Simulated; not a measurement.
Consider EuBrO, space group P4/nmm.

```cif
data_structure
_symmetry_space_group_name_H-M 'P 1'
_symmetry_Int_Tables_number 1
_cell_length_a 3.9240
_cell_length_b 3.9240
_cell_length_c 8.0150
_cell_angle_alpha 90.000
_cell_angle_beta 90.000
_cell_angle_gamma 90.000
_cell_volume 123.41
loop_
_atom_site_label
_atom_site_type_symbol
_atom_site_fract_x
_atom_site_fract_y
_atom_site_fract_z
_atom_site_occupancy
Eu1 Eu 0.00000 0.50000 0.14500 1
Eu2 Eu 0.50000 0.00000 0.85500 1
Br3 Br 0.00000 0.50000 0.66000 1
Br4 Br 0.50000 0.00000 0.34000 1
O5 O 0.00000 0.00000 0.00000 1
O6 O 0.50000 0.50000 0.00000 1
```

Method: PBEsol with U = 7.8 eV on Eu f; plane-wave spin-polarised DFT, collinear, default PAW files, self-consistent single point. Settings: cutoff 420 eV, 6×6×4 k-mesh, Fermi-Dirac occupations, smearing width 0.1 eV, search for lower states off, initial order ferro ++, supercell matrix ([1, 0, 0], [0, 1, 0], [0, 0, 1]), start orbitals atoms, PAW set soft 2, starting moments 7 7 0 0 0 0 μB. The run is spin-polarised. Functional: PBEsol with U = 7.8 eV on Eu f. The cell is a database entry; whether it is the phase that this substance takes at low temperature was not checked, so the results belong to this structure alone. The program's own search for lower states was off in the run that this rests on. Open f shells have many stationary orbital fillings and no spin–orbit coupling acts here, so the state need not be the lowest and spin-only moments miss the orbital part.

What does the calculation give for the site moment?

The site moments add up to 11.58 μB, near the cell's 12.00 μB; the rest lies between the atoms. Symmetry leaves 3 kinds of site among the 6 atoms, and equivalent atoms carry values of equal size. Of the site moment by atom, the largest in size is 5.86 μB, on Eu1.

Site moment by atom:

| atom | site moment (μB) |
| --- | --- |
| Eu1 | 5.86 |
| Eu2 | 5.86 |
| Br3 | -0.02 |
| Br4 | -0.02 |
| O5 | -0.05 |
| O6 | -0.05 |

Cost of the run (SCF, PBEsol+U, spin-polarised, EuBrO, 6 atoms, k-mesh 6×6×4, cutoff 420 eV): 14 s of wall time on 4 threads of Arm Neoverse V2, shared host.

[Logs and program files are shortened in this print: banners, set-up blocks, solver, clock and traceback lines can be left out without a mark of their own.]

[Logs are printed without paths, hosts, clocks, repeated set-up lines and the standing remarks that a program may print on its own settings, such as how far it seeks lower states.]

[Hosts, paths, dates, database ids (printed as entryN), source tags and the programs' standing remarks are cut or masked in the printed files.]

[Where a cell is said to come from a database of computed structures, the database is the Materials Project.]
